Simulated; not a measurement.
# Ce (Fm-3m) at temperature and pressure, part 2 of 4

Aim: how pressure changes the thermal expansion of Ce.

DFT PBE, scalar-relativistic, plane waves, PAW.

So far. Step 2 (Probe on a coarse mesh): The start is under -6.4 GPa at this level and looks like a metal on this mesh.

**4. A second relaxation**

The relaxation is run once more from where the first one ended, as the script does after a large change of volume or of the gap, with mesh and occupations reviewed.

input.yaml

```yaml
crystal:
  lattice:
    - [0.0, 2.3659351618, 2.3659351618]
    - [2.3659351618, 0.0, 2.3659351618]
    - [2.3659351618, 2.3659351618, 0.0]
  atoms:
    - { symbol: Ce, position: [0.0, 0.0, 0.0] }
kpoints:
  mp_grid: { grid: [16, 16, 16] }
hamiltonian:
  xc: pbe
scf:
  occupations: { method: gaussian, width: 0.1 }
output:
  forces: true
  stress: true
  eigenvalues: true
  write_density: true
  write_potential: true
  elf: true
  volumetric_format: npy
relax:
  adjacent_minimum: "off"
  f_tol: 0.005
  max_steps: 80
  cell: { stress_tol: 0.05 }
```

Launch:

```console
$ dft run input.yaml --threads 4 --pin off --max-ram 8192MiB --backend cpu --events-out ev --progress --plain --runs-dir out
```

Numbers of over 12 decimals in the logs are rounded to 6 here.

Output:

```text
[...]
Crystal: 1 atoms, lattice volume = 26.487 Å³
Basis set: ecut = 420 eV, 531 PW (Γ), exchange–correlation on 48×48×48 points (8 copies of the dense FFT grid, shifted against one another)
Bands: 16, of which v1, the nominal top of the filled ones, is band 6 counted from 1 (5 counted from 0)
Symmetry: 48 space group operations
[...]
k-points: 145 of 4096
[...]
SCF iter   1: F=—  HF=-6575.595653 eV  |F-HF|=—  |Δ(HF+E_count)|=         —  Δρ=1.10e-2  dr2=2.09e-2  ethr=1.77e-3  ⟨swp⟩=5.6  Hψ=13015  notcnv=0
[...]
SCF iter   6: F=-6575.601470 eV  HF=-6575.601470 eV  |F-HF|=1.27e-9  |Δ(HF+E_count)|=   7.80e-9  Δρ=4.65e-6  dr2=3.28e-9  ethr=6.42e-10  ⟨swp⟩=10.6  Hψ=13794  notcnv=0
SCF 1 converged in 6 iterations: F = -6575.601470 eV  dr2 = 3.28e-9
[...]
relax step   1: F+E_penalty+E_count = -6575.60146997 eV  Δ(F+E_penalty+E_count) = +0.000e0 eV  max|allowed force component| = 0.000e0 eV/Å  Δτ_max = 0.0000 Å  P = -0.021 GPa  Ω = 26.487 Å³  (6 SCF iters, dr2 threshold 1.00e-7 eV, accepted)
[...]
SCF iter   7: F=-6575.601470 eV  HF=-6575.601470 eV  |F-HF|=1.82e-12  |Δ(HF+E_count)|=  1.82e-12  Δρ=1.19e-10  dr2=2.55e-18  ethr=1.00e-12  ⟨swp⟩=3.0  Hψ=6657  notcnv=0
SCF 2 converged in 7 iterations: F = -6575.601470 eV  dr2 = 2.55e-18
relax step   2: F+E_penalty+E_count = -6575.60146998 eV  Δ(F+E_penalty+E_count) = -1.013e-9 eV  max|allowed force component| = 0.000e0 eV/Å  Δτ_max = 0.0000 Å  P = -0.021 GPa  Ω = 26.487 Å³  stress off target by 2.06e-2 GPa  SCF on the basis re-selected at this cell (its energy is not comparable with the rows above)  (7 SCF iters)
basis re-selected at this cell: Δ(F+E_penalty+E_count) = -1.013e-9 eV, ΔP = +0.000 GPa vs the last step (what re-selecting the basis moved, of the pressure what is left beyond the Pulay correction that the steps carried, after the strain that the cell walked since its last selection, with what the two solves' SCF thresholds leave and, on support functions, any second-order correction that the steps lacked; it is no measure of the basis error at this ecutwfc). This SCF's stress stands 2.06e-2 GPa from its target on what of the cell is left free (relax.cell.stress_tol is 5.00e-2 GPa) and its largest allowed force component is 0.00e0 eV/Å (relax.f_tol is 5.00e-3 eV/Å): [rest of the remark cut]
SCF converged after 7 iterations
Free energy (F): -6575.601470 eV
[...]
Internal energy: -6575.589839 eV  (E = F + TS)
E sigma→0 (E₀):  -6575.595654 eV
Entropy (-TS):   -0.011631 eV (-11.631 meV/atom)
Fermi energy:    16.390071 eV
[...]
--- Stress (GPa, compression-positive) ---
       -0.020580      -0.000000       0.000000
       -0.000000      -0.020580      -0.000000
        0.000000       0.000000      -0.020580
  P = ⅓ Tr σ = -0.0206 GPa (-0.206 kbar)
--- Band table (eV; the first three rows and the last of 145) ---
  k-point 0: bands = [... 2 lower, 0.4345, 0.4345, 13.4894, 16.1628, 16.7570, 16.7570, 16.7570, 17.5166, ... 6 higher]
  k-point 1: bands = [... 2 lower, 0.4200, 0.4200, 13.6678, 16.1131, 16.7414, 16.7635, 16.7635, 17.4050, ... 6 higher]
  k-point 2: bands = [... 2 lower, 0.3792, 0.3792, 14.1267, 16.0153, 16.6961, 16.7831, 16.7831, 17.2380, ... 6 higher]
  k-point 144: bands = [... 2 lower, -1.4742, -0.6940, 15.1815, 16.4192, 16.4192, 16.5941, 17.0583, 17.0583, ... 6 higher]
--- Relaxed structure (1 steps of the walk, 1 accepted, 1 SCFs on fresh bases) ---
[...]
cell:  # Å, volume = 26.4874 Å³
    - [0.0, 2.3659351618, 2.3659351618]
    - [2.3659351618, 0.0, 2.3659351618]
    - [2.3659351618, 2.3659351618, 0.0]
  atoms:
    - { symbol: Ce, position: [0.0, 0.0, 0.0] }
```

The job ended after 1.8 s (4 threads of Arm Neoverse V2, shared host; peak memory 0.37 GiB).

Little changed from the start: no atom moved by 0.005 Å and no cell edge by 0.1 %.

Numbers from this step:

| Property | Result |
| --- | --- |
| pressure | -0.02058 GPa |

Electrostatic potential energy in the ac plane of the conventional cell at fractional y = 0.000, with atoms of Ce within 0.2 Å of it. With pseudopotentials it is smooth inside the atoms' cores, unlike the true potential.

Values in eV, 14 rows by 14 columns, each cell a mean:
```
-50 -40 -19   3  14  18  19  19  18  16  10  -7 -30 -47
-33 -24  -8   9  15  17  18  18  17  16  13   1 -17 -30
-10  -4   7  13  15  15  14  14  15  15  14  10   1  -7
 10  11  14  14  13   9   3   2   6  11  14  14  13  10
 16  16  16  14   7  -8 -19 -21 -14   0  11  15  16  16
 19  18  16  11  -4 -24 -40 -44 -33 -14   6  15  17  18
 19  19  16  10 -10 -33 -50 -50 -44 -21   2  14  18  19
 19  18  16  10  -7 -30 -47 -50 -40 -19   3  14  18  19
 18  17  16  13   1 -17 -30 -33 -24  -8   9  15  17  18
 14  15  15  14  10   1  -7 -10  -4   7  13  15  15  14
  2   6  11  14  14  13  10  10  11  14  14  13   9   3
-21 -14   0  11  15  16  16  16  16  16  14   7  -8 -19
-44 -33 -14   6  15  17  18  19  18  16  11  -4 -24 -40
-50 -44 -21   2  14  18  19  19  19  16  10 -10 -33 -50
```
Columns run along a (4.7 Å; values clipped at the 3rd and 97th percentile), rows up along c (4.7 Å), edges of the conventional cell, whose origin can differ from the input's. Atoms in or near the plane, at fractional coordinates: Ce at (0.00, 0.00), Ce at (0.50, 0.50).

Valence density in the ac plane of the conventional cell at fractional y = 0.000, with atoms of Ce within 0.2 Å of it. It is the smooth field of the valence electrons, not physical close to the nuclei.

Ten even steps from '_' (-2.9 e/Å³) to '@' (2.3 e/Å³), each cell a mean:
```
==@@%%**++++++++++++**##@@**
@@@@##**++++++++++++++**%%@@
####**++++++++++++++++****##
****++++++**********++++++**
++++++++**##%%@@%%****++++++
++++++**##@@@@%%@@%%**++++++
++++++**##@@==__%%@@**++++++
++++++**##@@**==@@%%**++++++
++++++++**%%@@@@@@##**++++++
++++++++****######**++++++++
******++++++******++++++****
@@%%****++++++++++++++**##%%
%%@@%%**++++++++++++**##@@@@
__%%@@**++++++++++++**##@@==
```
Columns run along a (4.7 Å), rows up along c (4.7 Å), edges of the conventional cell, whose origin can differ from the input's. Atoms in or near the plane, at fractional coordinates: Ce at (0.00, 0.00), Ce at (0.50, 0.50).

ELF in the ac plane of the conventional cell at fractional y = 0.000, with atoms of Ce within 0.2 Å of it. It is the smooth field of the valence electrons, not physical close to the nuclei.

Values, 14 rows by 14 columns, each cell a mean:
```
0.32 0.74 0.83 0.50 0.23 0.34 0.52 0.56 0.44 0.25 0.32 0.70 0.83 0.48
0.82 0.85 0.69 0.32 0.18 0.26 0.34 0.35 0.30 0.20 0.22 0.51 0.79 0.83
0.75 0.63 0.36 0.16 0.13 0.18 0.23 0.24 0.21 0.15 0.13 0.25 0.51 0.70
0.34 0.26 0.16 0.12 0.16 0.32 0.50 0.55 0.43 0.24 0.13 0.13 0.22 0.32
0.26 0.23 0.17 0.16 0.36 0.69 0.83 0.84 0.77 0.54 0.24 0.15 0.20 0.25
0.47 0.38 0.23 0.26 0.63 0.85 0.74 0.62 0.81 0.77 0.43 0.21 0.30 0.44
0.61 0.47 0.26 0.34 0.75 0.82 0.32 0.10 0.62 0.84 0.55 0.24 0.35 0.56
0.56 0.44 0.25 0.32 0.70 0.83 0.48 0.32 0.74 0.83 0.50 0.23 0.34 0.52
0.35 0.30 0.20 0.22 0.51 0.79 0.83 0.82 0.85 0.69 0.32 0.18 0.26 0.34
0.24 0.21 0.15 0.13 0.25 0.51 0.70 0.75 0.63 0.36 0.16 0.13 0.18 0.23
0.55 0.43 0.24 0.13 0.13 0.22 0.32 0.34 0.26 0.16 0.12 0.16 0.32 0.50
0.84 0.77 0.54 0.24 0.15 0.20 0.25 0.26 0.23 0.17 0.16 0.36 0.69 0.83
0.62 0.81 0.77 0.43 0.21 0.30 0.44 0.47 0.38 0.23 0.26 0.63 0.85 0.74
0.10 0.62 0.84 0.55 0.24 0.35 0.56 0.61 0.47 0.26 0.34 0.75 0.82 0.32
```
Columns run along a (4.7 Å), rows up along c (4.7 Å), edges of the conventional cell, whose origin can differ from the input's. Atoms in or near the plane, at fractional coordinates: Ce at (0.00, 0.00), Ce at (0.50, 0.50).

**5. Relaxing to small residual forces and stress**

The relaxation is repeated with tighter thresholds on force and stress, since phonons are sensitive to what is left; a change of mesh or smearing in the input moves the cell too.

input.yaml, the sections that differ from step 4:

```yaml
scf:
  occupations: { method: methfessel_paxton, width: 0.2 }
output:
  forces: true
  stress: true
  eigenvalues: true
relax:
  adjacent_minimum: "off"
  f_tol: 0.001
  max_steps: 60
  cell: { stress_tol: 0.01 }
# crystal, kpoints, hamiltonian: as in step 4
```

Output:

```text
[...]
Crystal: 1 atoms, lattice volume = 26.487 Å³
Basis set: ecut = 420 eV, 531 PW (Γ), exchange–correlation on 48×48×48 points (8 copies of the dense FFT grid, shifted against one another)
Bands: 16, of which v1, the nominal top of the filled ones, is band 6 counted from 1 (5 counted from 0)
Symmetry: 48 space group operations
[...]
k-points: 145 of 4096
[...]
k-point 144: bands = [... 2 lower, -1.4273, -0.6416, 15.2316, 16.4675, 16.4675, 16.6412, 17.1063, 17.1063, ... 6 higher]
--- Relaxed structure (3 steps of the walk, 3 accepted, 1 SCFs on fresh bases) ---
[...]
cell:  # Å, volume = 26.4051 Å³
    - [0, 2.363484, 2.363484]
    - [2.363484, 0, 2.363484]
    - [2.363484, 2.363484, 0]
  atoms:
    - { symbol: Ce, position: [0.0, 0.0, 0.0] }
[key lines of the parts left out:]
SCF converged after 4 iterations
Free energy (F): -6575.593440 eV
Fermi energy:    16.442556 eV
P = ⅓ Tr σ = 0.0001 GPa (0.001 kbar)
```

It took 3.2 s on 4 threads; peak memory 0.35 GiB; 11 s of CPU time.

Step by step:

| step | energy less that of the first step (eV) | largest force component (eV/Å) | pressure (GPa) | volume (Å³) |
| --- | --- | --- | --- | --- |
| 1 | 0.0000 | 0.0000 | -0.12 | 26.49 |
| 2 | 0.0000 | 0.0000 | -0.02 | 26.42 |
| 3 | 0.0000 | 0.0000 | 0.00 | 26.41 |
| 4* | 0.0000 | 0.0000 | 0.00 | 26.41 |

Relaxation steps marked * repeat the geometry before them on a plane-wave basis chosen anew for their cell, so energy and pressure can jump there.

```csv
"conventional cell, symmetrised",before,after,change
a (Å),4.732,4.727,-0.1 %
b (Å),4.732,4.727,-0.1 %
c (Å),4.732,4.727,-0.1 %
volume (Å³/atom),26.49,26.41,-0.3 %
```

Final coordinates:

```xyz
1
Lattice="0.0000 2.3635 2.3635 2.3635 0.0000 2.3635 2.3635 2.3635 0.0000" Properties=species:S:1:pos:R:3 pbc="T T T"
Ce    0.0000    0.0000    0.0000
```

Numbers from this step:

```yaml
pressure: 1.41e-4 GPa
volume_per_atom: 26.41 Å³
```

The residual pressure is 1.4e-4 GPa, small enough for phonons.

**6. Relaxation under pressure, pressure 5 GPa**

The study at pressure needs a start near its own equilibrium, so the cell is first relaxed to that pressure.

input.yaml, the sections that differ from step 5:

```yaml
crystal:
  lattice:
    - [0.0, 2.363483888, 2.363483888]
    - [2.363483888, 0.0, 2.363483888]
    - [2.363483888, 2.363483888, 0.0]
  atoms:
    - { symbol: Ce, position: [0.0, 0.0, 0.0] }
output:
  forces: true
  stress: true
  eigenvalues: true
  write_density: true
  write_potential: true
  elf: true
  volumetric_format: npy
relax:
  adjacent_minimum: "off"
  f_tol: 0.001
  max_steps: 60
  cell: { stress_tol: 0.05, p_target: 5.0 }
# kpoints, hamiltonian, scf: as in step 5
```

Output:

```text
[...]
Crystal: 1 atoms, lattice volume = 26.405 Å³
Basis set: ecut = 420 eV, 531 PW (Γ), exchange–correlation on 48×48×48 points (8 copies of the dense FFT grid, shifted against one another)
Bands: 16, of which v1, the nominal top of the filled ones, is band 6 counted from 1 (5 counted from 0)
Symmetry: 48 space group operations
[...]
k-points: 145 of 4096
[...]
SCF iter   1: F=—  HF=-6579.488308 eV  |F-HF|=—  |Δ(HF+E_count)|=         —  Δρ=2.58e-1  dr2=1.14e1  ethr=3.10e-3  ⟨swp⟩=5.2  Hψ=12062  notcnv=0
[...]
SCF iter  10: F=-6575.593440 eV  HF=-6575.593440 eV  |F-HF|=5.30e-8  |Δ(HF+E_count)|=   3.19e-6  S|Δr|=    0.00e0  Δρ=2.46e-5  dr2=8.51e-8  ethr=8.33e-10  ⟨swp⟩=8.2  Hψ=15231  notcnv=0
SCF 1 converged in 10 iterations: F = -6575.593440 eV  dr2 = 8.51e-8
[...]
relax step   1: F+E_penalty+E_count = -6575.59343989 eV  Δ(F+E_penalty+E_count) = +0.000e0 eV  max|allowed force component| = 0.000e0 eV/Å  Δτ_max = 0.0000 Å  P = +0.001 GPa  Ω = 26.405 Å³  (10 SCF iters, dr2 threshold 1.00e-7 eV, accepted)
Crystal: 1 atoms, lattice volume = 23.636 Å³
Basis set: ecut = 420 eV, 459 PW (Γ), exchange–correlation on 48×48×48 points (8 copies of the dense FFT grid, shifted against one another)
[...]
SCF iter   6: F=-6575.549566 eV  HF=-6575.549566 eV  |F-HF|=2.73e-12  |Δ(HF+E_count)|=   1.34e-8  S|Δr|=    0.00e0  Δρ=1.51e-6  dr2=1.46e-10  ethr=8.33e-10  ⟨swp⟩=9.9  Hψ=13669  notcnv=0
SCF 2 converged in 6 iterations: F = -6575.549566 eV  dr2 = 1.46e-10
relax step   2: F+E_penalty+E_count = -6575.54956614 eV  Δ(F+E_penalty+E_count) = +4.387e-2 eV  max|allowed force component| = 0.000e0 eV/Å  Δτ_max = 0.0000 Å  P = +5.601 GPa  Ω = 23.636 Å³  energy of the carried Pulay correction = +1.372e-4 eV  (6 SCF iters, dr2 threshold 1.00e-7 eV, accepted)
Crystal: 1 atoms, lattice volume = 23.905 Å³
[...]
SCF iter   5: F=-6575.558375 eV  HF=-6575.558375 eV  |F-HF|=2.00e-10  |Δ(HF+E_count)|=   3.09e-8  S|Δr|=    0.00e0  Δρ=4.63e-6  dr2=1.83e-9  ethr=8.33e-10  ⟨swp⟩=8.5  Hψ=12277  notcnv=0
SCF 3 converged in 5 iterations: F = -6575.558375 eV  dr2 = 1.83e-9
relax step   3: F+E_penalty+E_count = -6575.55837542 eV  Δ(F+E_penalty+E_count) = -8.809e-3 eV  max|allowed force component| = 0.000e0 eV/Å  Δτ_max = 0.0000 Å  P = +4.912 GPa  Ω = 23.905 Å³  energy of the carried Pulay correction = +1.232e-4 eV  (5 SCF iters, dr2 threshold 1.00e-7 eV, accepted)
[...]
relax step   4: F+E_penalty+E_count = -6575.55730784 eV  Δ(F+E_penalty+E_count) = +1.068e-3 eV  max|allowed force component| = 0.000e0 eV/Å  Δτ_max = 0.0000 Å  P = +4.999 GPa  Ω = 23.870 Å³  energy of the carried Pulay correction = +1.250e-4 eV  (4 SCF iters, dr2 threshold 1.92e-8 eV, accepted)
[...]
SCF iter   5: F=-6575.557137 eV  HF=-6575.557137 eV  |F-HF|=1.82e-12  |Δ(HF+E_count)|=  6.37e-12  S|Δr|=    0.00e0  Δρ=9.49e-8  dr2=9.82e-13  ethr=1.00e-12  ⟨swp⟩=6.1  Hψ=8090  notcnv=0
SCF 5 converged in 5 iterations: F = -6575.557137 eV  dr2 = 9.82e-13
relax step   5: F+E_penalty+E_count = -6575.55713718 eV  Δ(F+E_penalty+E_count) = +1.707e-4 eV  max|allowed force component| = 0.000e0 eV/Å  Δτ_max = 0.0000 Å  P = +5.005 GPa  Ω = 23.870 Å³  stress off target by 4.98e-3 GPa  SCF on the basis re-selected at this cell (its energy is not comparable with the rows above)  (5 SCF iters)
[...]
SCF converged after 5 iterations
[...]
Free energy (F): -6575.557137 eV
[...]
Internal energy: -6575.561357 eV  (E = F + TS)
E sigma→0 (E₀):  -6575.558192 eV
Entropy (-TS):   0.004220 eV (4.220 meV/atom)
Fermi energy:    18.401352 eV
[...]
--- Stress (GPa, compression-positive) ---
        5.004979      -0.000000      -0.000000
       -0.000000       5.004979      -0.000000
       -0.000000       0.000000       5.004979
  P = ⅓ Tr σ = 5.0050 GPa (50.050 kbar)
--- Band table (eV; the first three rows and the last of 145) ---
  k-point 0: bands = [... 2 lower, 2.7846, 2.7846, 15.8147, 18.0310, 18.7738, 18.7738, 18.7738, 19.6956, ... 6 higher]
  k-point 1: bands = [... 2 lower, 2.7656, 2.7656, 16.0211, 17.9643, 18.7539, 18.7805, 18.7805, 19.5207, ... 6 higher]
  k-point 2: bands = [... 2 lower, 2.7121, 2.7121, 16.5154, 17.8578, 18.6964, 18.8009, 18.8009, 19.3146, ... 6 higher]
  k-point 144: bands = [... 2 lower, 0.2978, 1.2901, 17.0072, 18.3675, 18.3675, 18.5783, 19.1660, 19.1660, ... 6 higher]
--- Relaxed structure (4 steps of the walk, 4 accepted, 1 SCFs on fresh bases) ---
[...]
cell:  # Å, volume = 23.8703 Å³
    - [0, 2.285297, 2.285297]
    - [2.285297, 0, 2.285297]
    - [2.285297, 2.285297, 0]
  atoms:
    - { symbol: Ce, position: [0.0, 0.0, 0.0] }
```

Elapsed: 4.4 s, on 4 threads; peak memory 0.36 GiB.

The steps of the relaxation:

| step | energy less that of the first step (eV) | largest force component (eV/Å) | pressure (GPa) | volume (Å³) |
| --- | --- | --- | --- | --- |
| 1 | 0.0000 | 0.0000 | 0.00 | 26.41 |
| 2 | 0.0439 | 0.0000 | 5.60 | 23.64 |
| 3 | 0.0351 | 0.0000 | 4.91 | 23.90 |
| 4 | 0.0361 | 0.0000 | 5.00 | 23.87 |
| 5* | 0.0363 | 0.0000 | 5.00 | 23.87 |

Relaxation steps marked * repeat the geometry before them on a plane-wave basis chosen anew for their cell, so energy and pressure can jump there.

| conventional cell, symmetrised | before | after | change |
| --- | --- | --- | --- |
| a (Å) | 4.727 | 4.571 | -3.3 % |
| b (Å) | 4.727 | 4.571 | -3.3 % |
| c (Å) | 4.727 | 4.571 | -3.3 % |
| volume (Å³/atom) | 26.41 | 23.87 | -9.6 % |

Final coordinates:

```xyz
1
Lattice="0.0000 2.2853 2.2853 2.2853 0.0000 2.2853 2.2853 2.2853 0.0000" Properties=species:S:1:pos:R:3 pbc="T T T"
Ce    0.0000    0.0000    0.0000
```

Numbers from this step:

* pressure: 5.005 GPa
* volume per atom: 23.87 Å³

Electrostatic potential energy in the ac plane of the conventional cell at fractional y = 0.000, with atoms of Ce within 0.2 Å of it. With pseudopotentials it is smooth inside the atoms' cores, unlike the true potential.

Values in eV, 14 rows by 14 columns, each cell a mean:
```
-48 -39 -19   3  15  19  20  20  20  18  11  -8 -29 -46
-32 -24  -8   9  16  18  19  19  19  18  14   1 -16 -29
-10  -4   7  14  16  16  15  15  16  16  15  11   1  -8
 10  12  15  15  14   9   3   1   6  12  15  15  14  11
 18  18  17  15   7  -8 -19 -21 -14   0  12  16  18  18
 20  20  18  12  -4 -24 -39 -43 -32 -14   6  16  19  20
 20  20  18  10 -10 -32 -48 -49 -43 -21   1  15  19  20
 20  20  18  11  -8 -29 -46 -48 -39 -19   3  15  19  20
 19  19  18  14   1 -16 -29 -32 -24  -8   9  16  18  19
 15  16  16  15  11   1  -8 -10  -4   7  14  16  16  15
  1   6  12  15  15  14  11  10  12  15  15  14   9   3
-21 -14   0  12  16  18  18  18  18  17  15   7  -8 -19
-43 -32 -14   6  16  19  20  20  20  18  12  -4 -24 -39
-49 -43 -21   1  15  19  20  20  20  18  10 -10 -32 -48
```
Columns run along a (4.6 Å; values clipped at the 3rd and 97th percentile), rows up along c (4.6 Å), edges of the conventional cell, whose origin can differ from the input's. Atoms in or near the plane, at fractional coordinates: Ce at (0.00, 0.00), Ce at (0.50, 0.50).

Valence density in the ac plane of the conventional cell at fractional y = 0.000, with atoms of Ce within 0.2 Å of it. It is the smooth field of the valence electrons, not physical close to the nuclei.

Ten even steps from '_' (-3.0 e/Å³) to '@' (2.3 e/Å³), each cell a mean:
```
--@@@@****++++++++++**##@@**
@@@@##**++++++++++++****%%@@
%%##****++++******++++****##
******++**************++****
++++++****##@@@@%%##**++++++
++++++**##@@@@%%@@%%****++++
++++++**%%@@--__%%@@****++++
++++++**##@@**--@@@@****++++
++++++****%%@@@@@@##**++++++
****++++****##%%##****++++**
********++**********++******
@@%%##**++++++++++++****##@@
%%@@%%****++++++++++**##@@@@
__%%@@****++++++++++**%%@@--
```
Columns run along a (4.6 Å), rows up along c (4.6 Å), edges of the conventional cell, whose origin can differ from the input's. Atoms in or near the plane, at fractional coordinates: Ce at (0.00, 0.00), Ce at (0.50, 0.50).

ELF in the ac plane of the conventional cell at fractional y = 0.000, with atoms of Ce within 0.2 Å of it. It is the smooth field of the valence electrons, not physical close to the nuclei.

Ten even steps from '_' (0.09) to '@' (0.85), each cell a mean:
```
::%%@@**::--++++==::--%%@@==
@@@@%%--..::----::..::**@@@@
%%##==..__..::::..____::**%%
--::..__..--****++::____::--
::......==%%@@@@@@**::__..::
==--..::##@@%%**@@@@++..::==
**==::--%%@@::__**@@**::--++
++==::--%%@@==::%%@@**::--++
--::..::**@@@@@@@@%%--..::--
::..____::**%%%%##==..__..::
**++::____::----::..__..--**
@@@@**::__..::::......==%%@@
**@@@@++..::====--..::##@@%%
__**@@**::--++**==::--%%@@::
```
Columns run along a (4.6 Å), rows up along c (4.6 Å), edges of the conventional cell, whose origin can differ from the input's. Atoms in or near the plane, at fractional coordinates: Ce at (0.00, 0.00), Ce at (0.50, 0.50).

(Part 2 of 4 ends here.)

[Logs are printed without paths, hosts, clocks, repeated set-up lines and the standing remarks that a program may print on its own settings, such as how far it seeks lower states.]

[Hosts, paths, dates, database ids (printed as entryN), source tags and the programs' standing remarks are cut or masked in the printed files.]

[A step with changed settings may run another functional than the one named; its input shows which.]

[Pressures of single members of a volume series are the stress at the run's cutoff; with an incomplete basis they can lie off −dE/dV of the same runs, and they are not shown converged.]
